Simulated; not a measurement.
# GaAs (F-43m): the host for defect calculations

Aim: the runs on the perfect crystal GaAs (F-43m) that a defect calculation needs first.

Calculated with an electronic-structure code; plane-wave PAW DFT, PBEsol; relaxation of the host's cell and atoms; PAW set soft_1, in the first sound run; inputs show where later runs differ.

This is a report of a sequence of runs, with most program output left out.

## Step 1: The structure

The structure is cubic, space group F-43m (No. 216). Conventional cell: a = 5.660 Å, b = 5.660 Å, c = 5.660 Å, α = 90.00°, β = 90.00°, γ = 90.00°. Ga has 4 As at 2.45 Å nearest. As has 4 Ga at 2.45 Å nearest. Farther neighbours are not listed.

## Step 2: Host cell relaxation

Cell and atoms are relaxed together, until forces and stress fall under their thresholds.

cell/input.yaml

```yaml
crystal:
  lattice:
    - [0.0, 2.83, 2.83]
    - [2.83, 0.0, 2.83]
    - [2.83, 2.83, 0.0]
  atoms:
    - { symbol: Ga, position: [0.0, 0.0, 0.0] }
    - { symbol: As, position: [0.25, 0.25, 0.25] }
basis:
  ecutwfc: 420
  xc_grid: 2
hamiltonian:
  xc: pbesol
  pseudopotentials: { kind: paw, paw: { folder: soft_1 }, xc_functional: pbe }
kpoints:
  mp_grid: { grid: [9, 9, 9] }
scf:
  occupations: { method: fixed }
  max_iter: 100
relax:
  f_tol: 0.005
  max_steps: 60
  cell: {}
output:
  forces: true
  stress: true
checkpoint:
  write: "../cell.run"
  compress: false
  write_wavefunctions: false
  write_every: 100000
```

On the command line:

```console
$ dft run input.yaml --threads 32 --pin off --max-ram 84787MiB --backend cuda --events-out ev --progress --plain --runs-dir out --max-vram 78GiB
```

Wall time 2.1 s (1 × NVIDIA GB200 with 32 threads of Arm Neoverse V2, shared host); peak memory 0.95 GiB; 4.2 s of CPU time.

Little changed from the start: no atom moved by 0.005 Å and no cell edge by 0.1 %.

This step gave:

| Property | Result |
| --- | --- |
| pressure | -0.02788 GPa |

## Step 3: Dielectric tensors of the host

The response to a uniform electric field gives the electronic dielectric tensor.

This step: plane-wave PAW DFPT, PBEsol; dielectric tensors, Born charges and zone-centre modes of the host; PAW set soft_1.

eps/input.yaml

```yaml
crystal:
  lattice:
    - [0.0, 2.83, 2.83]
    - [2.83, 0.0, 2.83]
    - [2.83, 2.83, 0.0]
  atoms:
    - { symbol: Ga, position: [0.0, 0.0, 0.0] }
    - { symbol: As, position: [0.25, 0.25, 0.25] }
basis:
  ecutwfc: 420
hamiltonian:
  xc: pbesol
  pseudopotentials: { kind: paw, paw: { folder: soft_1 }, xc_functional: pbe }
kpoints:
  mp_grid: { grid: [7, 7, 7] }
scf:
  occupations: { method: fixed }
  max_iter: 100
phonons:
  method: dfpt
  dielectric: true
  rigid_motions: translations
```

It took 12 s on 1 × NVIDIA GB200 with 32 threads; peak memory 1.5 GiB; 53 s of CPU time.

Electronic dielectric tensor:

```
14.26  0.00  0.00
 0.00 14.26  0.00
 0.00  0.00 14.26
```

Static dielectric tensor:

```
16.21  0.00  0.00
 0.00 16.21  0.00
 0.00  0.00 16.21
```

The electronic dielectric tensor is isotropic, 14.26. The static dielectric tensor is isotropic, 16.21.

## Step 4: Host on a dense mesh

This step: plane-wave PAW DFT, PBEsol; single point of the defect-free host, a test of the k-point sampling; PAW set soft_1.

dense/input.yaml

```yaml
crystal:
  lattice:
    - [0.0, 2.83, 2.83]
    - [2.83, 0.0, 2.83]
    - [2.83, 2.83, 0.0]
  atoms:
    - { symbol: Ga, position: [0.0, 0.0, 0.0] }
    - { symbol: As, position: [0.25, 0.25, 0.25] }
basis:
  ecutwfc: 420
  xc_grid: 2
hamiltonian:
  xc: pbesol
  pseudopotentials: { kind: paw, paw: { folder: soft_1 }, xc_functional: pbe }
kpoints:
  mp_grid: { grid: [9, 9, 9] }
scf:
  occupations: { method: fermi_dirac, width: 0.01 }
  max_iter: 100
  lower_state_search: "off"
checkpoint:
  write: "../dense.run"
  compress: false
  write_wavefunctions: false
  write_every: 100000
```

It took 1.9 s on 1 × NVIDIA GB200 with 32 threads; peak memory 0.9 GiB.

## Step 5: Defect free supercell at the zone centre

The supercell is run at the zone centre, to see how far that sampling misses the dense mesh.

System of this step: GaAs (F-43m). The cell holds 64 atoms: 32 Ga and 32 As. Its edges and angles: a = 11.320 Å, b = 11.320 Å, c = 11.320 Å, α = 90.0°, β = 90.0°, γ = 90.0°.

pristine.sampling_gamma/input.yaml

```yaml
crystal:
  lattice:
    - [11.32, 0.0, 0.0]
    - [0.0, 0.0, -11.32]
    - [0.0, 11.32, 0.0]
  atoms:
    - { symbol: Ga, position: [0.0, 0.0, 0.0] }
    - { symbol: Ga, position: [0.0, 0.25, 0.25] }
    - { symbol: Ga, position: [0.25, 0.0, 0.25] }
    - { symbol: Ga, position: [0.25, 0.25, 0.0] }
    - { symbol: As, position: [0.125, 0.125, 0.375] }
    - { symbol: As, position: [0.125, 0.375, 0.125] }
    - { symbol: As, position: [0.375, 0.125, 0.125] }
    - { symbol: As, position: [0.375, 0.375, 0.375] }
[... 52 atom lines left out ...]
    - { symbol: As, position: [0.625, 0.625, 0.875] }
    - { symbol: As, position: [0.625, 0.875, 0.625] }
    - { symbol: As, position: [0.875, 0.625, 0.625] }
    - { symbol: As, position: [0.875, 0.875, 0.875] }
basis:
  ecutwfc: 420
  xc_grid: 2
hamiltonian:
  xc: pbesol
  pseudopotentials: { kind: paw, paw: { folder: soft_1 }, xc_functional: pbe }
kpoints:
  mp_grid: { grid: [1, 1, 1] }
scf:
  occupations: { method: fermi_dirac, width: 0.01 }
  max_iter: 100
  lower_state_search: "off"
checkpoint:
  write: "../pristine.sampling_gamma.run"
  compress: false
  write_wavefunctions: false
  write_every: 100000
```

It took 2.2 s on 1 × NVIDIA GB200 with 32 threads; peak memory 1.1 GiB.

## Step 6: Defect free supercell at the quarter point

The supercell is run at one point off the zone centre, to see how far that sampling misses the dense mesh.

pristine.sampling_quarter/input.yaml, as its differences from pristine.sampling_gamma/input.yaml of step 5:

```diff
@@ -77,3 +77,3 @@
 kpoints:
-  mp_grid: { grid: [1, 1, 1] }
+  mp_grid: { grid: [1, 1, 1], shift: [0.25, 0.25, 0.25] }
 scf:
@@ -83,3 +83,3 @@
 checkpoint:
-  write: "../pristine.sampling_gamma.run"
+  write: "../pristine.sampling_quarter.run"
   compress: false
```

Wall time 1.7 s (1 × NVIDIA GB200 with 32 threads); peak memory 1.2 GiB; 3.5 s of CPU time.

## Step 7: Summary of results

```json
{
  "primitive cell vectors, lengths": "4.002, 4.002, 4.002 Å",
  "electronic dielectric constant": "14.26",
  "static dielectric constant": "16.21",
  "gap on the k-mesh of the response run (PBEsol)": "0.42 eV",
  "energy an atom at the zone centre alone less that on the dense mesh": "0.102 eV",
  "energy an atom at one point at (¼, ¼, ¼) less that on the dense mesh": "0.001 eV"
}
```

In words: The k-mesh can miss the band edges, so this gap is an upper bound at this level. All at zero temperature.

[Logs are printed without paths, hosts, clocks, repeated set-up lines and the standing remarks that a program may print on its own settings, such as how far it seeks lower states.]

[Hosts, paths, dates, database ids (printed as entryN), source tags and the programs' standing remarks are cut or masked in the printed files.]

[Runs of the host that timed out are not shown.]

[For some hosts the program warned that the k-mesh of the response run may be too coarse for force constants and the static dielectric constant; such warnings are not always shown.]

[The program warned that the k-mesh of a response run behind this text may be too coarse: force constants, and the static dielectric constant and all else formed from them, are not shown converged.]
